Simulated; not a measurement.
**The substitutional impurity Zr_B in BP (F-43m) at charge +1**

Aim: the structure, spin and electronic states of Zr_B in BP (F-43m) with charge +1. The model is a cell of 54 host atoms with 1 B taken out and 1 Zr put in.

Main program and level: unnamed code; plane-wave PAW DFT, r2SCAN; relaxation and single points of a defect supercell at fixed charge in a uniform background.

## Step 1: The starting structure

The cell holds 54 atoms: 26 B, 27 P and 1 Zr. Its edges and angles: a = 9.623 Å, b = 9.623 Å, c = 9.623 Å, α = 60.0°, β = 60.0°, γ = 60.0°. It derives from BP (space group F-43m). Nearest the centre at fractional (0.667, 0.333, 0.667): Zr47 at 0.00 Å, P22 at 1.96 Å, P40 at 1.96 Å, P24 at 1.96 Å, P28 at 1.96 Å, B41 at 3.21 Å, B35 at 3.21 Å, B29 at 3.21 Å. The cell carries charge +1.

Screening for the image-charge correction: ε∞ = 9.31, ε0 = 9.42, computed on the host (DFPT, PBEsol, on the r2SCAN cell), and a cell off the functional's own equilibrium shifts the ionic part.

The cell's shortest repeat is 9.6 Å.

## Step 2: Relaxing the atoms, r2SCAN

Random displacements of about 0.05 Å break the site symmetry at the start, so that the relaxation can reach a distorted minimum if there is one. Forces are taken on a 2×2×2 shifted mesh. The cell holds 1 electron fewer than the neutral one, with a uniform background that keeps it neutral on the whole.

File qp1.relax/input.yaml:

```yaml
crystal:
  lattice:
    - [0.0, 6.80455623, 6.80455623]
    - [6.80455623, 0.0, 6.80455623]
    - [6.80455623, 6.80455623, 0.0]
  atoms:
    - { symbol: B, position: [0.0, 0.0, 0.0] }
    - { symbol: P, position: [0.25, 0.25, 0.25] }
    - { symbol: B, position: [0.0, 0.0, 0.33333333] }
    - { symbol: P, position: [0.25, 0.25, 0.58333333] }
    - { symbol: B, position: [0.0, 0.0, 0.66666667] }
    - { symbol: P, position: [0.25, 0.25, 0.91666667] }
    - { symbol: B, position: [0.0, 0.33333333, 0.0] }
    - { symbol: P, position: [0.25, 0.58333333, 0.25] }
    - { symbol: B, position: [0.0, 0.33333333, 0.33333333] }
    - { symbol: P, position: [0.25, 0.58333333, 0.58333333] }
    - { symbol: B, position: [0.0, 0.33333333, 0.66666667] }
    - { symbol: P, position: [0.25, 0.58333333, 0.91666667] }
    - { symbol: B, position: [0.0, 0.66666667, 0.0] }
    - { symbol: P, position: [0.25, 0.91666667, 0.25] }
    - { symbol: B, position: [0.0, 0.66666667, 0.33333333] }
    - { symbol: P, position: [0.25, 0.91666667, 0.58333333] }
    - { symbol: B, position: [0.0, 0.66666667, 0.66666667] }
    - { symbol: P, position: [0.25, 0.91666667, 0.91666667] }
    - { symbol: B, position: [0.33333333, 0.0, 0.0] }
    - { symbol: P, position: [0.58333333, 0.25, 0.25] }
    - { symbol: B, position: [0.33333333, 0.0, 0.33333333] }
    - { symbol: P, position: [0.58333333, 0.25, 0.58333333] }
    - { symbol: B, position: [0.33333333, 0.0, 0.66666667] }
    - { symbol: P, position: [0.58333333, 0.25, 0.91666667] }
    - { symbol: B, position: [0.33333333, 0.33333333, 0.0] }
    - { symbol: P, position: [0.58333333, 0.58333333, 0.25] }
    - { symbol: B, position: [0.33333333, 0.33333333, 0.33333333] }
    - { symbol: P, position: [0.58333333, 0.58333333, 0.58333333] }
    - { symbol: B, position: [0.33333333, 0.33333333, 0.66666667] }
    - { symbol: P, position: [0.58333333, 0.58333333, 0.91666667] }
    - { symbol: B, position: [0.33333333, 0.66666667, 0.0] }
    - { symbol: P, position: [0.58333333, 0.91666667, 0.25] }
    - { symbol: B, position: [0.33333333, 0.66666667, 0.33333333] }
    - { symbol: P, position: [0.58333333, 0.91666667, 0.58333333] }
    - { symbol: B, position: [0.33333333, 0.66666667, 0.66666667] }
    - { symbol: P, position: [0.58333333, 0.91666667, 0.91666667] }
    - { symbol: B, position: [0.66666667, 0.0, 0.0] }
    - { symbol: P, position: [0.91666667, 0.25, 0.25] }
    - { symbol: B, position: [0.66666667, 0.0, 0.33333333] }
    - { symbol: P, position: [0.91666667, 0.25, 0.58333333] }
    - { symbol: B, position: [0.66666667, 0.0, 0.66666667] }
    - { symbol: P, position: [0.91666667, 0.25, 0.91666667] }
    - { symbol: B, position: [0.66666667, 0.33333333, 0.0] }
    - { symbol: P, position: [0.91666667, 0.58333333, 0.25] }
    - { symbol: B, position: [0.66666667, 0.33333333, 0.33333333] }
    - { symbol: P, position: [0.91666667, 0.58333333, 0.58333333] }
    - { symbol: Zr, position: [0.66666667, 0.33333333, 0.66666667] }
    - { symbol: P, position: [0.91666667, 0.58333333, 0.91666667] }
    - { symbol: B, position: [0.66666667, 0.66666667, 0.0] }
    - { symbol: P, position: [0.91666667, 0.91666667, 0.25] }
    - { symbol: B, position: [0.66666667, 0.66666667, 0.33333333] }
    - { symbol: P, position: [0.91666667, 0.91666667, 0.58333333] }
    - { symbol: B, position: [0.66666667, 0.66666667, 0.66666667] }
    - { symbol: P, position: [0.91666667, 0.91666667, 0.91666667] }
  host:
    repeats: [3, 3, 3]
    atoms:
      - { symbol: B, position: [0.0, 0.0, 0.0] }
      - { symbol: P, position: [0.75, 0.75, 0.75] }
total_charge: 1
basis:
  ecutwfc: 500
  xc_grid: 2
hamiltonian:
  xc: r2scan
  pseudopotentials: { kind: paw, paw: { folder: soft_1 } }
kpoints:
  mp_grid: { grid: [2, 2, 2], shift: [0.5, 0.5, 0.5] }
scf:
  occupations: { method: fixed }
  max_iter: 80
output:
  forces: true
  charged_corrections:
    epsilon: 9.31
    static_epsilon: 9.42
    defect_position: [0.666667, 0.333333, 0.666667]
relax:
  f_tol: 0.02
  max_steps: 80
  random_displacement: { amplitude: 0.05, seed: 9622 }
checkpoint:
  write: "../qp1.relax.run"
  compress: false
  write_wavefunctions: true
  write_every: 100000
```

Started as:

```
$ dft run input.yaml --threads 4 --pin off --max-ram 7536MiB --backend cpu --events-out ev --progress --plain --runs-dir out
```

Numbers of over 12 decimals in the logs are rounded to 6 here.

The log of the run:

```text
[... repeated set-up lines and file paths are left out, and long positions are rounded to six places ...]
Engine: dft, aarch64-unknown-linux-gnu
Pseudopotentials: kind: paw
Pseudopotential: B, paw, valence charge 3, recommended cutoff 500 eV (meta_gga), soft_1/B.paw
Pseudopotential: P, paw, valence charge 5, recommended cutoff 500 eV (meta_gga), soft_1/P.paw
Pseudopotential: Zr, paw, valence charge 12, recommended cutoff 500 eV (meta_gga), soft_1/Zr.paw
Functional definition: r2SCAN
  parameter k0 = 0.174
  parameter k1 = 0.065
  parameter a1 = 4.9479
  exchange = r2scan_x(k0 = k0, k1 = k1, a1 = a1)
  correlation = r2scan_c
Crystal: 54 atoms, lattice volume = 630.129 Å³
Basis set: ecut = 500 eV, 16049 PW (Γ), exchange–correlation on 144×144×144 points (8 copies of the dense FFT grid, shifted against one another)
Bands: 166, of which v1, the nominal top of the filled ones, is band 112 counted from 1 (111 counted from 0)
Symmetry: 1 space group operations
k-points: 4 of 8 (time reversal used)
Non-local potential: B, projectors of the file, l = 0: 2, l = 1: 2, l = 2: 1
Non-local potential: P, projectors of the file, l = 0: 2, l = 1: 2, l = 2: 1
Non-local potential: Zr, projectors of the file, l = 0: 3, l = 1: 2, l = 2: 2, l = 3: 1
PAW form: soft (Blöchl's): semilocal exchange-correlation on the pseudo side does not see the compensation charge
PAW frozen core: B, regenerated for the run's functional (the file was generated under x = pbe(κ = 0.804, μ = 0.219515), c = pbe(β = 0.066725))
PAW frozen core: P, regenerated for the run's functional (the file was generated under x = pbe(κ = 0.804, μ = 0.219515), c = pbe(β = 0.066725))
PAW frozen core: Zr, regenerated for the run's functional (the file was generated under x = pbe(κ = 0.804, μ = 0.219515), c = pbe(β = 0.066725))
PAW one-centre angular grid: B, 302 points (default); XC on 223 of its mesh's 2233 points in the sphere
PAW one-centre angular grid: P, 302 points (default); XC on 160 Gauss nodes
PAW one-centre angular grid: Zr, 590 points (default); XC on 160 Gauss nodes
Initial density: superposition of atomic densities (chi_scale 0.1, normalization cell, long waves kept (reshape's long-wave potential 0.13 eV rms))
Initial wavefunctions: pseudopotential atomic-orbital guess
Functional: x = r2scan, c = r2scan; τ floored in thin density (d = 2e-4 eV/Å³)
SCF iter   1: F=—  HF=-28806.139709 eV  |F-HF|=—  |Δ(HF+E_count)|=         —  Δρ=9.98e-2  dr2=1.59e2  dr2_τ=8.44e0  ethr=3.10e-3  ⟨swp⟩=5.0  Hψ=2605  notcnv=0  defer=208
preconditioner: auto → Resta (q_TF=auto, 2.296 Å⁻¹)  ε∞=4.6  [insulator: Δε(μ)=0.147 eV  Ē_g=11.414 eV  n_scr=136 (ndim 8)  ℏωp=21.7 eV  f_vac=0.000  ε∞_Penn≈4.6]
SCF iter   2: F=—  HF=-28784.270594 eV  |F-HF|=—  |Δ(HF+E_count)|=    2.19e1  Δρ=5.02e-2  dr2=2.14e1  dr2_τ=3.81e0  ethr=3.10e-3  ⟨swp⟩=5.0  Hψ=1285  notcnv=0  defer=208
SCF iter   3: F=—  HF=-28782.056119 eV  |F-HF|=—  |Δ(HF+E_count)|=    2.21e0  Δρ=2.68e-2  dr2=4.31e0  dr2_τ=1.43e-1  ethr=3.10e-3  ⟨swp⟩=3.0  Hψ=1160  notcnv=0  defer=208
SCF iter   4: F=—  HF=-28781.760811 eV  |F-HF|=—  |Δ(HF+E_count)|=   2.95e-1  Δρ=4.53e-3  dr2=2.79e-1  dr2_τ=1.43e-2  ethr=1.93e-3  ⟨swp⟩=3.0  Hψ=1041  notcnv=0  defer=208
SCF iter   5: F=—  HF=-28781.748261 eV  |F-HF|=—  |Δ(HF+E_count)|=   1.26e-2  Δρ=1.49e-3  dr2=2.56e-2  dr2_τ=1.14e-3  ethr=1.24e-4  ⟨swp⟩=3.2  Hψ=1033  notcnv=0  defer=208
SCF iter   6: F=—  HF=-28781.747753 eV  |F-HF|=—  |Δ(HF+E_count)|=   5.08e-4  Δρ=3.05e-4  dr2=5.64e-4  dr2_τ=5.00e-5  ethr=1.14e-5  ⟨swp⟩=3.5  Hψ=936  notcnv=0  defer=208
SCF iter   7: F=—  HF=-28781.747675 eV  |F-HF|=—  |Δ(HF+E_count)|=   7.71e-5  Δρ=6.38e-5  dr2=4.01e-5  dr2_τ=4.30e-6  ethr=2.52e-7  ⟨swp⟩=3.0  Hψ=1361  notcnv=0  defer=208
SCF iter   8: F=-28781.747672 eV  HF=-28781.747673 eV  |F-HF|=4.44e-7  |Δ(HF+E_count)|=   2.69e-6  Δρ=1.35e-5  dr2=1.49e-6  dr2_τ=8.89e-8  ethr=4.46e-9  ⟨swp⟩=5.0  Hψ=2215  notcnv=0
SCF 1 converged in 8 iterations: F = -28781.747672 eV  dr2 = 1.49e-6
  greatest PAW one-centre occupation: 1.009 electrons in one spin orbital (limit 2), on the Zr atom at site 46 (counted from 0), in its partial waves of l = 0
relax step   1: F+E_penalty+E_count = -28781.74767235 eV  Δ(F+E_penalty+E_count) = +0.000e0 eV  max|allowed force component| = 9.836e0 eV/Å  Δτ_max = 0.0000 Å  (8 SCF iters, dr2 threshold 1.00e-5 eV, accepted)
[... the SCF cycles and remarks between the steps are left out from here to the last step ...]
relax step   2: F+E_penalty+E_count = -28790.38858333 eV  Δ(F+E_penalty+E_count) = -8.641e0 eV  max|allowed force component| = 4.674e0 eV/Å  Δτ_max = 0.1917 Å  (6 SCF iters, dr2 threshold 1.00e-4 eV, accepted)
relax step   3: F+E_penalty+E_count = -28793.77979705 eV  Δ(F+E_penalty+E_count) = -3.391e0 eV  max|allowed force component| = 7.444e-1 eV/Å  Δτ_max = 0.1897 Å  (5 SCF iters, dr2 threshold 1.00e-4 eV, accepted)
relax step   4: F+E_penalty+E_count = -28793.89892379 eV  Δ(F+E_penalty+E_count) = -1.191e-1 eV  max|allowed force component| = 9.671e-2 eV/Å  Δτ_max = 0.0658 Å  (5 SCF iters, dr2 threshold 3.46e-5 eV, accepted)
relax step   5: F+E_penalty+E_count = -28793.90576592 eV  Δ(F+E_penalty+E_count) = -6.842e-3 eV  max|allowed force component| = 7.009e-2 eV/Å  Δτ_max = 0.0185 Å  (5 SCF iters, dr2 threshold 5.85e-7 eV, accepted)
relax step   6: F+E_penalty+E_count = -28793.91006035 eV  Δ(F+E_penalty+E_count) = -4.294e-3 eV  max|allowed force component| = 6.609e-2 eV/Å  Δτ_max = 0.0270 Å  (6 SCF iters, accepted)
relax step   7: F+E_penalty+E_count = -28793.91819860 eV  Δ(F+E_penalty+E_count) = -8.138e-3 eV  max|allowed force component| = 1.480e-1 eV/Å  Δτ_max = 0.1089 Å  (6 SCF iters, dr2 threshold 2.29e-6 eV, accepted)
relax step   8: F+E_penalty+E_count = -28793.91955493 eV  Δ(F+E_penalty+E_count) = -1.356e-3 eV  max|allowed force component| = 5.583e-2 eV/Å  Δτ_max = 0.0076 Å  (3 SCF iters, dr2 threshold 1.95e-5 eV, accepted)
relax step   9: F+E_penalty+E_count = -28793.92125031 eV  Δ(F+E_penalty+E_count) = -1.695e-3 eV  max|allowed force component| = 7.262e-2 eV/Å  Δτ_max = 0.0307 Å  (6 SCF iters, dr2 threshold 4.44e-7 eV, accepted)
relax step  10: F+E_penalty+E_count = -28793.92423592 eV  Δ(F+E_penalty+E_count) = -2.986e-3 eV  max|allowed force component| = 1.047e-1 eV/Å  Δτ_max = 0.0340 Å  (5 SCF iters, dr2 threshold 7.51e-7 eV, accepted)
relax step  11: F+E_penalty+E_count = -28793.97899052 eV  Δ(F+E_penalty+E_count) = -5.475e-2 eV  max|allowed force component| = 5.943e-1 eV/Å  Δτ_max = 0.1981 Å  (6 SCF iters, dr2 threshold 1.10e-5 eV, accepted)
relax step  12: F+E_penalty+E_count = -28794.18243245 eV  Δ(F+E_penalty+E_count) = -2.034e-1 eV  max|allowed force component| = 8.488e-1 eV/Å  Δτ_max = 0.1962 Å  (6 SCF iters, dr2 threshold 1.00e-4 eV, accepted)
relax step  13: F+E_penalty+E_count = -28794.41134969 eV  Δ(F+E_penalty+E_count) = -2.289e-1 eV  max|allowed force component| = 6.735e-1 eV/Å  Δτ_max = 0.1947 Å  (6 SCF iters, dr2 threshold 1.00e-4 eV, accepted)
relax step  14: F+E_penalty+E_count = -28794.58079733 eV  Δ(F+E_penalty+E_count) = -1.694e-1 eV  max|allowed force component| = 4.184e-1 eV/Å  Δτ_max = 0.1955 Å  (6 SCF iters, dr2 threshold 1.00e-4 eV, accepted)
relax step  15: F+E_penalty+E_count = -28794.63395506 eV  Δ(F+E_penalty+E_count) = -5.316e-2 eV  max|allowed force component| = 1.374e-1 eV/Å  Δτ_max = 0.1011 Å  (5 SCF iters, dr2 threshold 6.75e-5 eV, accepted)
relax step  16: F+E_penalty+E_count = -28794.63776296 eV  Δ(F+E_penalty+E_count) = -3.808e-3 eV  max|allowed force component| = 1.811e-2 eV/Å  Δτ_max = 0.0147 Å  (5 SCF iters, dr2 threshold 2.04e-6 eV, accepted)
iter 1 solved again at ethr=8.16e-11 eV; its pass at ethr=3.10e-3 eV (dr2=1.83e-7 eV) is discarded
SCF iter   1: F=—  HF=-28794.637763 eV  |F-HF|=—  |Δ(HF+E_count)|=         —  Δρ=5.98e-6  dr2=1.83e-7  dr2_τ=9.56e-9  ethr=8.16e-11  ⟨swp⟩=1.0  Hψ=1564  notcnv=0  defer=208
SCF iter   2: F=-28794.637763 eV  HF=-28794.637763 eV  |F-HF|=3.65e-8  |Δ(HF+E_count)|=   6.30e-8  Δρ=3.72e-6  dr2=6.90e-8  dr2_τ=1.65e-9  ethr=4.46e-11  ⟨swp⟩=3.0  Hψ=1737  notcnv=0
SCF 17 converged in 2 iterations: F = -28794.637763 eV  dr2 = 6.90e-8
relax step  17: F+E_penalty+E_count = -28794.63776298 eV  Δ(F+E_penalty+E_count) = -2.129e-8 eV  max|allowed force component| = 1.809e-2 eV/Å  Δτ_max = 0.0000 Å  (2 SCF iters, accepted)
NSCF: frozen V_eff on 4 k-points
the band table was solved once a step of the walk had ended and its energy, with any forces and stress, was formed, with the checks that follow a solve (3971 applications of the Hamiltonian). They found nothing against the state; [...]
iter 1 solved again at ethr=3.08e-11 eV; its pass at ethr=3.10e-3 eV (dr2=6.89e-8 eV) is discarded
SCF iter   1: F=—  HF=-28794.637763 eV  |F-HF|=—  |Δ(HF+E_count)|=         —  Δρ=3.72e-6  dr2=6.89e-8  dr2_τ=1.65e-9  ethr=3.08e-11  ⟨swp⟩=1.0  Hψ=1844  notcnv=0
SCF iter   2: F=-28794.637763 eV  HF=-28794.637763 eV  |F-HF|=1.60e-8  |Δ(HF+E_count)|=   2.58e-8  Δρ=2.36e-6  dr2=2.85e-8  dr2_τ=5.74e-10  ethr=3.08e-11  ⟨swp⟩=3.5  Hψ=1578  notcnv=0
SCF 18 converged in 2 iterations: F = -28794.637763 eV  dr2 = 2.85e-8
NSCF: frozen V_eff on 4 k-points
the band table was solved once a step of the walk had ended and its energy, with any forces and stress, was formed, with the checks that follow a solve (2464 applications of the Hamiltonian). They found nothing against the state; [...]
SCF converged after 2 iterations
Free energy (F): -28794.637763 eV
Harris-Foulkes:  -28794.637763 eV  (|F-HF|=1.60e-8)
Internal energy: -28794.637763 eV  (E = F + TS)
E sigma→0 (E₀):  -28794.637763 eV
Fermi energy:    9.598687 eV
--- Per-component energies (eV) ---
  E_band       = 433.025036
  E_kinetic    = 3540.703846
  E_local      = -2499.412853  (includes V_loc(G=0)·N_el)
  E_nonlocal   = 1119.406299
  E_hartree    = 801.825929
  E_xc         = -2857.393258
  E_vxc        = -3103.193847  (∫ρ·V_xc dr)
  E_paw        = -20335.274199  (= ΣΔE_a)
  E_vpaw       = -371.439288  (= ΣTr[D̂ρ^β])
  E_aug_tail   = -0.000004  (compensation charges beyond the density's cutoff)
  E_vtau       = 143.308770  (kinetic-family band-sum trace: ∫τ·v_τ [+ j·A + Jᵃ·Aᵃ] dr)
  E_ewald      = -8561.396544
  E_core_change = -3.096980  (= ΣΔE_core)
  E_smearing   = -0.000000  (= −TS)
  E_closure    = 0.000000  (closes the sum)
  E_deformation_potential = 16.848559  (in the stress; not in F)
  Σ components = -28794.637763   (vs F -28794.637763, Δ=0.00e0)
--- Forces (eV/Å), atoms counted from 1 ---
  atom   1  B     -0.00102697     0.00140167     0.00060417
  atom   2  P      0.00808970     0.00077765    -0.00624205
  [... 19 atoms left out ...]
  atom  22  P      0.00966420     0.01545206     0.01646143
  [... 1 atom left out ...]
  atom  24  P     -0.00616069    -0.00496591    -0.00716441
  atom  25  B      0.00302866     0.00097916     0.00207028
  [... 2 atoms left out ...]
  atom  28  P     -0.00073223     0.01195110    -0.00577154
  atom  29  B      0.00984290     0.00045901    -0.00440056
  [... 5 atoms left out ...]
  atom  35  B      0.00262734    -0.00465360     0.00025981
  [... 4 atoms left out ...]
  atom  40  P      0.01143883    -0.00031352    -0.00825064
  atom  41  B      0.00085567     0.00646578    -0.00601675
  [... 3 atoms left out ...]
  atom  45  B     -0.00798276    -0.00968537    -0.00431330
  [... 1 atom left out ...]
  atom  47  Zr     0.00569300     0.00400912    -0.01564067
  [... 7 atoms left out ...]
  max |Σ_I F_I| component: 2.36e-3 eV/Å
--- Charged-cell corrections in eV (Makov–Payne, q = +1.000 e, ε = 9.420) ---
  F (periodic)     = -28794.637763  (uncorrected; the corrections below are reported, never added to it)
  E_corr1          = +0.257494  (monopole, q²α_M/2εL)
  F Makov-Payne    = -28794.380269  (F + E_corr1; no measured alignment; for a localised charge, not one spread in a band: unchecked)
  no potential alignment in this run, which stands beside a crystal: run the host's input off dft write-host-input, and read the two finished runs by dft place-levels (neither reads a slab, a wire or a sheet, whose cell leaves a vacuum)
--- Band table (eV) ---
  k-point 0: bands = ["-40.0651", "-17.7897", "-17.7860", "-17.5646", [... 158 left out ...] "15.9205", "16.1714", "16.2901", "16.3623"]
  k-point 1: bands = ["-40.0651", "-17.7897", "-17.7860", "-17.5646", [... 158 left out ...] "15.8696", "16.0291", "16.0420", "16.2279"]
  [... further k-points left out ...]
--- Relaxed structure (17 steps of the walk, 17 accepted, 0 SCFs on fresh bases) ---
  F+E_penalty+E_count = -28794.63776298 eV   max|allowed force component| = 1.809e-2 eV/Å
  atoms:
    - { symbol: B, position: [-0.000426, -0.001243, 0.002712] }
    - { symbol: P, position: [0.256207, 0.249421, 0.244352] }
    [... 19 atoms left out ...]
    - { symbol: P, position: [0.556922, 0.223578, 0.579929] }
    [... 1 atom left out ...]
    - { symbol: P, position: [0.589197, 0.255872, 0.898381] }
    - { symbol: B, position: [0.338475, 0.333041, -0.004804] }
    [... 2 atoms left out ...]
    - { symbol: P, position: [0.557782, 0.637466, 0.580546] }
    - { symbol: B, position: [0.321134, 0.333861, 0.672866] }
    [... 5 atoms left out ...]
    - { symbol: B, position: [0.321412, 0.671833, 0.672909] }
    [... 4 atoms left out ...]
    - { symbol: P, position: [0.970832, 0.224474, 0.580517] }
    - { symbol: B, position: [0.667219, -0.012232, 0.672867] }
    [... 3 atoms left out ...]
    - { symbol: B, position: [0.661920, 0.328544, 0.331804] }
    [... 1 atom left out ...]
    - { symbol: Zr, position: [0.705045, 0.371688, 0.549577] }
    [... 7 atoms left out ...]
```

Wall time 7.1 min (4 threads of Arm Neoverse V1, shared host); peak memory 3.1 GiB.

Relaxation path:

```
step  energy less that of the first step (eV)  largest force component (eV/Å)
   1                                   0.0000                          9.8360
   2                                  -8.6409                          4.6742
   3                                 -12.0321                          0.7444
   4                                 -12.1513                          0.0967
   5                                 -12.1581                          0.0701
   6                                 -12.1624                          0.0661
   7                                 -12.1705                          0.1480
   8                                 -12.1719                          0.0558
   9                                 -12.1736                          0.0726
  10                                 -12.1766                          0.1047
  11                                 -12.2313                          0.5943
  12                                 -12.4348                          0.8488
  13                                 -12.6637                          0.6735
  14                                 -12.8331                          0.4184
  15                                 -12.8863                          0.1374
  16                                 -12.8901                          0.0181
  17                                 -12.8901                          0.0181
```

The atoms that moved most (Å, from the sites as typed, ahead of the random displacement, the mean shift of all atoms taken out):

```
atom      dx      dy      dz  length
Zr47  -0.532  -0.532   0.522   0.916
 P22  -0.200  -0.200  -0.360   0.457
 P40  -0.189   0.353   0.194   0.445
 P28   0.353  -0.190   0.194   0.445
 P24  -0.081  -0.081   0.079   0.140
 B11   0.051   0.080   0.039   0.103
 B53   0.080   0.051   0.039   0.102
 B41  -0.038   0.049  -0.080   0.101
```

The largest force component ends at 0.0181 eV/Å, within the tolerance of 0.02 eV/Å. The energy fell by 12.89 eV, counted from the randomly displaced start.

Neighbours of Zr47 at the end:

```
atom  distance (Å)
 P22         2.312
 P40         2.314
 P28         2.314
 B45         2.578
  B9         2.582
 B51         2.582
 P24         2.741
 P26         2.979
 P38         2.979
 P44         2.987
```

[end of part 1 of 2]

[Logs are printed without paths, hosts, clocks, repeated set-up lines and the standing remarks that a program may print on its own settings, such as how far it seeks lower states.]

[Hosts, paths, dates, database ids (printed as entryN), source tags and the programs' standing remarks are cut or masked in the printed files.]

[A defect's name tells the site on which it was built; relaxed atoms can leave that site.]

[For some hosts the program warned that the k-mesh of the response run may be too coarse for force constants and the static dielectric constant; such warnings are not shown here.]
